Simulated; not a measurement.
**How settings change the result for amorphous Si (132 atoms)**

One fixed geometry of amorphous Si (132 atoms) is solved on a ladder of settings.

Main program and level: unnamed code; Kohn-Sham DFT, PBE, PAW (set soft_2), plane waves.

**What experiment says.** Si-Si coordination number quoted from the high-resolution X-ray diffraction study of Laaziri et al (as quoted in “Relationship between diffraction peak, network topology, and amorphous-forming ability in silicon and silica”, 2021, PMC8590056): number of Si about Si 3.9.

This is a report of a sequence of runs, with most program output left out.

## 1. The structure

The cell holds 132 atoms: 132 Si. Its edges and angles: a = 13.966 Å, b = 13.966 Å, c = 13.966 Å, α = 90.0°, β = 90.0°, γ = 90.0°. 132 atoms (132 Si) placed at random at 2.26 g/cm³, melted at 2500 K for 20 ps at fixed volume with the modified Tersoff potential (Kumagai, Izumi, Hara and Sakai, Comput. Mater. Sci. 39, 457 (2007)). Quenched from 2500 K to 300 K at 20 K/ps and fixed volume, held 5 ps. The starting density is a measured one.

Limits known from the start: The quench rate of 20 K/ps is many orders above laboratory rates, so the cell is likely richer in defects and strain than a real sample. The network of bonds at the start is that of the classical potential that made the cell, and needn't be the one that DFT or experiment would give. Sampling is at Γ alone, for a cell whose shortest periodic width is 14 Å.

## 2. Plane-wave single point

This run is the reference for what follows, at a cutoff of 420 eV.

File input.yaml:

```yaml
crystal:
  lattice:
    - [13.9657, 0.0, 0.0]
    - [0.0, 13.9657, 0.0]
    - [0.0, 0.0, 13.9657]
  atoms:
    - { symbol: Si, position: [0.10027, 0.18563, 0.34602] }
    - { symbol: Si, position: [0.10183, 0.00131, 0.80799] }
    - { symbol: Si, position: [0.18934, 0.13949, 0.12572] }
    - { symbol: Si, position: [0.22392, 0.30982, 0.13403] }
    - { symbol: Si, position: [0.63759, 0.77422, 0.16738] }
    - { symbol: Si, position: [0.70201, 0.07499, 0.07649] }
    - { symbol: Si, position: [0.79285, 0.83523, 0.208] }
    - { symbol: Si, position: [0.71664, 0.80622, 0.77277] }
    - { symbol: Si, position: [0.90517, 0.71504, 0.90413] }
    - { symbol: Si, position: [0.84672, 0.15491, 0.67917] }
    - { symbol: Si, position: [0.70536, 0.08808, 0.90211] }
    - { symbol: Si, position: [0.2578, 0.14578, 0.59168] }
    - { symbol: Si, position: [0.3517, 0.61308, 0.59642] }
    - { symbol: Si, position: [0.97591, 0.47501, 0.83446] }
    - { symbol: Si, position: [0.60333, 0.50805, 0.13682] }
    - { symbol: Si, position: [0.9836, 0.99255, 0.50279] }
    - { symbol: Si, position: [0.24551, 0.15188, 0.93453] }
    - { symbol: Si, position: [0.4449, 0.19723, 0.40643] }
    - { symbol: Si, position: [0.37652, 0.89543, 0.60937] }
    - { symbol: Si, position: [0.02977, 0.84031, 0.20432] }
    - { symbol: Si, position: [0.26606, 0.31321, 0.56694] }
    - { symbol: Si, position: [0.92016, 0.71641, 0.54814] }
    - { symbol: Si, position: [0.05936, 0.74881, 0.84086] }
    - { symbol: Si, position: [0.95944, 0.11263, 0.04186] }
    - { symbol: Si, position: [0.1647, 0.793, 0.95782] }
    - { symbol: Si, position: [0.8427, 0.9948, 0.10433] }
    - { symbol: Si, position: [0.99706, 0.2594, 0.48756] }
    - { symbol: Si, position: [0.22905, 0.64877, 0.01989] }
    - { symbol: Si, position: [0.44811, 0.92894, 0.45151] }
    - { symbol: Si, position: [0.96428, 0.86185, 0.61484] }
    - { symbol: Si, position: [0.99658, 0.13523, 0.59885] }
    - { symbol: Si, position: [0.91115, 0.24791, 0.95304] }
    [... 94 atom lines left out ...]
    - { symbol: Si, position: [0.23578, 0.53527, 0.70118] }
    - { symbol: Si, position: [0.51317, 0.86394, 0.22531] }
    - { symbol: Si, position: [0.08858, 0.39281, 0.07175] }
    - { symbol: Si, position: [0.63748, 0.01561, 0.76756] }
    - { symbol: Si, position: [0.85621, 0.13524, 0.84292] }
    - { symbol: Si, position: [0.26984, 0.36982, 0.72658] }
kpoints:
  mp_grid: { grid: [1, 1, 1] }
hamiltonian:
  xc: pbe
scf:
  occupations: { method: gaussian, width: 0.025 }
output:
  forces: true
  stress: true
  populations: true
  dos:
    method: { smearing: { sigma: 0.08 } }
    de: 0.1
    projected: { site_lists: { Si: [Si] } }
  eigenvalues: true
  write_density: true
  write_potential: true
  volumetric_format: npy
```

Started as:

```console
dft run input.yaml --threads 4 --pin off --max-ram 8192MiB --backend cpu --events-out ev --progress --plain --runs-dir out
```

Run time: 44 s. Hardware: 4 threads of AMD EPYC 7B13 (Zen 3), shared host; peak memory 3.1 GiB.

Read from the output:

- free energy: -83892.7897 eV
- free energy per atom: -635.5514 eV/atom
- SCF cycles: 10
- pressure: -0.4468 GPa
- r.m.s. force component: 0.4785 eV/Å
- longest force: 2.207 eV/Å
- Fermi energy: 6.226 eV
- spacing of highest filled and lowest empty level: 0.0747 eV
- spilling of the projection: 0.01149

The r.m.s. force component of 0.48 eV/Å and the pressure of -0.45 GPa set the scale for the differences below.

## 3. Functional HSE06

HSE06 mixes in a quarter of exact exchange at short range, which counters self-interaction, at a higher cost.

This step: Kohn-Sham DFT, HSE06, PAW (set soft_2), plane waves.

input.yaml, as its differences from that of step 2:

```diff
@@ -10,3 +10,3 @@
 hamiltonian:
-  xc: pbe
+  xc: hse06
 scf:
@@ -22,4 +22 @@
   eigenvalues: true
-  write_density: true
-  write_potential: true
-  volumetric_format: npy
```

Wall time 33 s (4 threads); peak memory 0.42 GiB.

The run ended with an error.

The program's message: “Error: memory limit exceeded: the `exchange build` phase needs 11.82 GiB against the run's memory maximum of 8.00 GiB (the exchange builds sum over pairs of orbitals there, since a memory limit declin …”

The refusal is over memory: the job needs 11.82 GiB where 8.00 GiB were allowed.

## 4. Functional HSE06

After the refusal for memory the run is tried again with basis.xc_grid typed, in the hope of saving memory. Against the reference, the functional becomes HSE06 and the exchange-correlation grid changes.

input.yaml, as its differences from that of step 3:

```diff
@@ -22 +22,3 @@
   eigenvalues: true
+basis:
+  xc_grid: 1
```

Wall time 34 s (4 threads); peak memory 0.42 GiB.

The run ended with an error.

The program's message: “Error: memory limit exceeded: the `exchange build` phase needs 11.66 GiB against the run's memory maximum of 8.00 GiB (the exchange builds sum over pairs of orbitals there, since a memory limit declin …”

The refusal is over memory: the job needs 11.66 GiB where 8.00 GiB were allowed.

## 5. Functional r2SCAN (500 eV)

The meta-GGA r2SCAN uses the kinetic energy density as well as the density and its gradient. Besides, the cutoff goes from 420 to 500 eV.

This step: Kohn-Sham DFT, r2SCAN, PAW (set soft_2), plane waves.

input.yaml, as its differences from that of step 4:

```diff
@@ -10,3 +10,3 @@
 hamiltonian:
-  xc: hse06
+  xc: r2scan
 scf:
@@ -22,3 +22 @@
   eigenvalues: true
-basis:
-  xc_grid: 1
```

Elapsed: 1.7 min, on 4 threads; peak memory 7.1 GiB; 6.4 min of CPU time.

Forces differ from the reference by 66 meV/Å r.m.s., 14 % of their size; the pressure by -1.1 GPa and the level spacing by +0.020 eV. It took 1.7 min and 13 cycles; the reference's time can't be set against it, since the two runs asked for unlike analyses.

## 6. Functional LDA

LDA has no gradient correction and tends to overbind.

This step: Kohn-Sham DFT, LDA, PAW (set soft_2), plane waves.

input.yaml, as its differences from that of step 5:

```diff
@@ -10,3 +10,3 @@
 hamiltonian:
-  xc: r2scan
+  xc: lda
 scf:
```

It took 39 s on 4 threads; peak memory 2.9 GiB.

Forces differ from the reference by 35 meV/Å r.m.s., 7.2 % of their size; the pressure by -3.2 GPa and the level spacing by -0.0074 eV.

## 7. Functional PBEsol

PBEsol restores the gradient expansion of exchange for slowly varying densities and usually gives shorter bonds in solids than PBE.

This step: Kohn-Sham DFT, PBEsol, PAW (set soft_2), plane waves.

input.yaml, as its differences from that of step 6:

```diff
@@ -10,3 +10,3 @@
 hamiltonian:
-  xc: lda
+  xc: pbesol
 scf:
```

Elapsed: 42 s, on 4 threads; peak memory 3.1 GiB; 2.6 min of CPU time.

Forces differ from the reference by 17 meV/Å r.m.s., 3.6 % of their size; the pressure by -1.8 GPa.

Runs without a result: functional HSE06 (refused); functional HSE06 (refused).

## 8. All settings compared

Differences are against the plane-wave reference (Kohn-Sham DFT, PBE, PAW (set soft_2), plane waves), whose r.m.s. force component is 0.478 eV/Å. Times are for 4 threads of AMD EPYC 7B13 (Zen 3), shared host. The reference's time includes grids, which some other runs skip.

```csv
run,"Δ force, r.m.s. (meV/Å)",share of r.m.s. force (%),Δ pressure (GPa),Δ gap (eV),cycles,time,host memory (GiB)
reference,-,-,-,-,10,44 s,3.1
functional r2SCAN (500 eV),65.9,13.8,-1.14,0.0203,13,1.7 min,7.1
functional LDA,34.6,7.23,-3.17,-0.0074,9,39 s,2.9
functional PBEsol,17.3,3.62,-1.81,-0.0043,10,42 s,3.1
```

## 9. The reference in detail

The comparisons rest on this run, so its electronic structure is set out here.

Neighbours are counted within 2.93 Å (Si-Si).

Length of the force by element and coordination:

```csv
element,coordination,atoms,mean length of the force (eV/Å),spread,least,most
Si,all,132,0.754,0.344,0.105,2.21
Si,4,114,0.761,0.354,0.105,2.21
Si,5,18,0.710,0.275,0.219,1.23
```

The mean of these charges, 0.046 e, is only the charge that the projection spills.

Löwdin charges by element and coordination (they lack the spilled electrons, 0.046 e an atom on average):

```csv
element,coordination,atoms,mean charge (e),spread,least,most
Si,all,132,0.046,0.0247,-0.0271,0.128
Si,4,114,0.0466,0.0231,-0.0122,0.128
Si,5,18,0.0421,0.0327,-0.0271,0.0934
```

Density of states as counts of states in windows of 0.5 eV (from the Fermi level), total and the larger projections:

```csv
from (eV),to (eV),total,Si p,Si s
-10,-9.5,15.2,5.1,10.0
-9.5,-9,29.1,10.0,18.9
-9,-8.5,21.3,7.8,13.3
-8.5,-8,16.2,6.6,9.5
-8,-7.5,13.2,5.8,7.4
-7.5,-7,14.7,6.8,7.8
-7,-6.5,18.7,9.3,9.2
-6.5,-6,19.1,10.4,8.5
-6,-5.5,21.0,12.9,7.9
-5.5,-5,17.1,11.4,5.6
-5,-4.5,18.9,14.5,4.2
-4.5,-4,28.5,24.7,3.6
-4,-3.5,31.8,28.2,3.3
-3.5,-3,35.4,32.1,3.0
-3,-2.5,38.0,34.8,2.7
-2.5,-2,39.6,36.6,2.4
-2,-1.5,35.1,32.6,1.9
-1.5,-1,29.4,27.0,1.7
-1,-0.5,19.0,17.1,1.4
-0.5,0,10.2,8.3,1.5
0,0.5,14.5,10.4,3.2
0.5,1,21.1,13.6,5.5
1,1.5,29.9,19.1,7.3
1.5,2,36.0,22.7,8.1
2,2.5,42.9,27.6,8.0
2.5,3,43.8,27.8,7.1
```

The curve was stored every 0.100 eV, coarse against its broadening of 0.08 eV, so these counts are rough.

Between -13 and -10 eV lie 55 more states.

The levels nearest the highest filled one (over half full), pooled over k-points and spins:

```csv
level less the highest filled one (eV),occupation
-0.502,2
-0.394,2
-0.242,2
-0.183,2
-0.0992,2
0,1.97
0.0747,0.035
0.113,0
0.174,0
0.218,0
0.261,0
0.429,0
```

Valence density in the ac plane at fractional y = 0.132, with atoms of Si within 0.2 Å of it. It is the smooth field of the valence electrons, not physical close to the nuclei.

Ten even steps from '0' (0.02 e/Å³) to '9' (0.55 e/Å³), each cell a mean:
```
433333466556544443210000124442111124554
111122465336532222100000246655433333321
000011245666321011110001357767776555310
000011122332100001121111235555784135420
001223211111000001233211112212366665310
012456531000000123566542110001258985200
125532453111112245633553100001357775311
468854786433333345644653100012564357644
589866788667753223479852100012466578885
156422356325642101358763100001223335662
553111247755421001355555310000000011355
431001257874210012356786310000000000124
110012467753111223445554210000000111111
011235776553334666443333210000013554210
123568876443357997555554310000025896311
135666542212235655567655531000013564211
356754210001122222246313531000001222111
578742110112221100125555521000000011224
435753222334321100012444211011000012356
535776556765322100011221111233211111357
765567524764222221111111124676321112346
643346544542112444211001136886321123567
643224565421124676410000135664211135534
654323345443235786310000123442100136655
```
Columns run along a (14.0 Å), rows up along c (14.0 Å). Atoms in or near the plane, at fractional coordinates: Si at (0.19, 0.13), Si at (0.26, 0.59), Si at (0.00, 0.60), Si at (0.03, 0.20), Si at (0.57, 0.31), Si at (0.51, 0.71), Si at (0.13, 0.71), Si at (0.86, 0.84).

Electrostatic potential energy in the ac plane at fractional y = 0.132, with atoms of Si within 0.2 Å of it. With pseudopotentials it is smooth inside the atoms' cores, unlike the true potential.

Values in eV, 13 rows by 16 columns, each cell a mean:
```
  7   6   5 -24 -27   4   3   7   9   9   4  -5   5   7   5   3
 10   9   7  -7  -8   7   9   8   8   9   0 -16  -1 -27 -15   8
  9   6   4   8   9   9   9   6   4   8   8   8   4 -22 -12   8
  6 -24 -34   3   8   7   6 -16 -36   0   9   9   3 -20  -4   8
-16  -7 -10  -5 -14   4   7  -2 -13   4   9   9   2 -27  -8 -13
-26   5   8 -17 -34   2   9   5 -22 -10   8  10   9   8   6 -22
  7   9   5  -4   3   8   8   5  -8  -2   8  10  10   9   9   7
  8   4   0 -14   3   5   2  -1   5   6   8  10   9   5   4   8
  5  -9  -1   7   8   4   4   5 -15 -30   2  10   9   6   5   8
-15  -2   7   9   7   6   9   8  -9 -22   4   9  10   9   8   3
-38 -11  -6 -11   3   4   8   9   8   7   8   7   7   9   8  -4
  1   5 -23 -34   3   8   4   6   9   9   3  -4   5   9   3  -8
 -5   6   5   2   5   7   2   5   9   9   5  -1   7   8  -8 -40
```
Columns run along a (14.0 Å; values clipped at the 3rd and 97th percentile), rows up along c (14.0 Å). Atoms in or near the plane, at fractional coordinates: Si at (0.19, 0.13), Si at (0.26, 0.59), Si at (0.00, 0.60), Si at (0.03, 0.20), Si at (0.57, 0.31), Si at (0.51, 0.71), Si at (0.13, 0.71), Si at (0.86, 0.84).

Löwdin charges run from -0.03 to +0.13 e, about a mean that is the spilled charge alone. Within 0.4 eV of the Fermi level the largest share is Si p (80 % of the projected weight).

## 10. Distances and neighbours

These statistics describe the geometry on which the runs were made.

Density 2.26 g/cm³, 20.64 Å³ an atom.

Pair distribution function in bins of 0.1 Å:

```csv
r (Å),total
2.15,0.00
2.25,0.82
2.35,5.96
2.45,4.01
2.55,0.62
2.65,0.21
2.75,0.10
2.85,0.06
2.95,0.00
3.05,0.13
3.15,0.20
3.25,0.30
3.35,0.42
3.45,1.02
3.55,0.89
3.65,1.57
3.75,1.97
3.85,2.25
3.95,2.01
4.05,1.79
4.15,1.11
4.25,0.90
4.35,0.92
4.45,0.90
4.55,0.66
4.65,0.87
4.75,0.64
4.85,0.92
4.95,0.71
5.05,0.84
5.15,0.80
5.25,0.83
5.35,0.86
5.45,1.06
5.55,1.12
5.65,1.12
5.75,1.11
5.85,1.11
5.95,1.22
6.05,1.23
6.15,1.02
6.25,0.92
6.35,0.78
6.45,0.70
```

Bonds by pair of elements; cutoffs follow the first minimum of g(r), held within bounds set by covalent radii, and pairs that aren't listed don't count as bonded:

```csv
pair A-B,cutoff (Å),bonds,mean length (Å),spread (Å),shortest (Å),B about A,A about B
Si-Si,2.93,273,2.40,0.089,2.23,4.14,4.14
```

How many atoms have how many bonded neighbours:

```csv
element,mean,4,5
Si,4.14,114,18
```

Rings of the network by King's shortest-path rule, up to 12 atoms, one path for each pair of neighbours; H, halogens, alkali and alkaline-earth atoms are left out, and the last column divides by all other atoms, bonded or not:

```csv
ring size (atoms),rings,per network atom
3,5,0.038
4,9,0.068
5,79,0.598
6,129,0.977
7,48,0.364
8,6,0.045
```

The first maximum of g(r) stands at about 2.4 Å. Counting bonds as in the table, 86 % of Si atoms have 4 bonded neighbours. Rings of 6 atoms are the most common (47 % of those counted); sizes run from 3 to 8.

Local excerpt of 13 atoms (numbers count through the whole input) about Si124, which has 5 bonded neighbours where the commonest count for Si is 4; x, y, z are measured from there.

```csv
atom,x,y,z,distance (Å),bonds,Löwdin charge (e),Fx,Fy,Fz (eV/Å)
Si124,0.00,0.00,0.00,0.00,5,0.02,0.31,0.64,0.18
Si113,-2.29,0.27,-0.70,2.41,5,0.02,0.12,-0.31,-0.75
Si102,1.00,1.49,-1.69,2.47,4,0.01,-0.03,-0.42,0.50
Si26,-0.24,1.64,1.89,2.51,5,0.09,0.59,-0.66,-0.45
Si46,0.72,-1.38,1.99,2.52,4,0.11,-0.12,-0.49,-0.63
Si9,0.63,-2.27,-0.91,2.53,4,0.13,-0.12,-0.16,0.65
Si108,-0.23,0.47,-3.44,3.48,4,0.02,0.46,-0.80,-0.33
Si7,-0.94,-0.59,3.33,3.51,5,-0.03,-0.59,-0.17,0.23
Si8,-2.00,-1.00,-2.75,3.54,4,0.07,-0.07,0.88,0.23
Si24,1.39,3.28,1.01,3.70,4,0.09,-0.42,0.06,0.04
Si11,-2.16,2.94,-0.94,3.77,5,0.05,0.19,0.46,-0.07
Si23,2.78,-1.80,-1.79,3.77,4,0.06,-0.02,-0.32,-0.83
Si6,-2.21,2.76,1.50,3.84,4,0.03,-0.91,0.26,0.63
```

The column of bonds counts only the pairs Si-Si within 2.93 Å; other neighbours, such as metal atoms beside each other in a compound, aren't counted, and periodic images can show an atom twice.

## 11. What came out

* free energy per atom: -635.5514 eV/atom
* pressure: -0.4468 GPa
* r.m.s. force component: 0.4785 eV/Å
* spacing of highest filled and lowest empty level: 0.0747 eV
* wall time of the 4 DFT runs: 3.8 min

What this shows: Changes of model move the forces as follows: functional PBEsol (3.6 %), functional LDA (7.2 %) and functional r2SCAN (500 eV) (14 %). No finished run tests a higher cutoff or a denser k-mesh on its own, so convergence there is open.

The highest filled and lowest empty levels lie only 0.075 eV apart (at Γ alone), which on so few k-points needn't be a gap. Counting bonds as in the table, 86 % of Si atoms have 4 bonded neighbours.

What to keep in mind: The force components of 0.48 eV/Å r.m.s. reflect the temperature of the frame as well as the gap between the generating potential and DFT. The pressure of a single frame lacks the kinetic term.

Against the measurements quoted at the start:

```csv
quantity,measured,this cell,difference,method of the measurement
number of Si about Si,3.9,4.14,+6.1 %,X-ray diffraction
```

The cell differs from the measured neighbour counts by up to 6.1 %. The network comes from the model that made the cell; DFT did not move the atoms, so distances and counts test that model. Our coordination numbers hang on a cutoff, and experiments count neighbours in their own ways.

[Logs are printed without paths, hosts, clocks, repeated set-up lines and the standing remarks that a program may print on its own settings, such as how far it seeks lower states.]

[Hosts, paths, dates, database ids (printed as entryN), source tags and the programs' standing remarks are cut or masked in the printed files.]
